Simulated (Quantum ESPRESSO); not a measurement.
## KF (Carobbiite): electronic free energy of the static lattice less the lowest against volume, fitted and tested on a withheld row

System: KF (Carobbiite), 1 K and 1 F in the cell, space group Fm-3m. From the study “KF (Carobbiite): from strain to phonon shift”.

Method: DFT PBE, scalar-relativistic, plane waves, GBRV ultrasoft pseudopotentials (Quantum ESPRESSO 7.5). Settings shared by all rows: cutoff 55 Ry, 8×8×8 k-mesh, fixed occupations, SCF threshold 1.00e-12 Ry.

Each row is one run; the cell is scaled evenly and the fractional positions agree within 0.0002.

Computed values, one withheld (times on 4 MPI ranks of Arm Neoverse V2, shared host):

```tsv
volume (Å³/atom)	electronic free energy of the static lattice less the lowest (meV/atom)	time
18.632	8.360	6.7 s
19.227	?	6.6 s
19.821	0.000	7.6 s
20.416	1.096	9.4 s
21.011	4.970	7.5 s
```

**Question.** What electronic free energy of the static lattice less the lowest should the row at volume = 19.227 Å³/atom hold? Fit a suitable law to the other rows.

**Law.** Energy against volume follows the Birch–Murnaghan form, which is a polynomial in the Eulerian strain: second order (which fixes B′ at 4), a parabola in t = (V/19.821)^(−2/3) − 1. In symbols, E = c0 + c1 t + c2 t², with electronic free energy of the static lattice less the lowest in meV/atom.

**Fit.** Least squares on 4 rows gives c0 = 0.016824, c1 = 25.825 and c2 = 4091.73.

```tsv
volume (Å³/atom)	t	computed	fit	computed − fit
18.632	0.042103	8.360	8.3575	0.0025
19.821	0	0.000	0.0168	-0.0168
20.416	-0.019525	1.096	1.0724	0.0236
21.011	-0.038124	4.970	4.9793	-0.0093
```

The slope vanishes at t = -0.003156, so the minimum lies at V = 19.821 × (1 + t)^(−3/2) = 19.92 Å³/atom. There B = V d²E/dV² = (4/9)(1 + t)² (d²E/dt²) / V = 29.1 GPa.

**Prediction.** At volume = 19.227 Å³/atom, t = 0.020491, so the law predicts 2.2641 meV/atom. The computed value is 2.211 meV/atom, 0.0531 below the prediction. The row lies between fitted rows, so this is an interpolation.

[Host names and launcher messages were left out of these logs when they were recorded.]

[Logs are printed without paths, hosts, clocks, repeated set-up lines and the standing remarks that a program may print on its own settings, such as how far it seeks lower states.]

[Hosts, paths, dates, database ids (printed as entryN), source tags and the programs' standing remarks are cut or masked in the printed files.]
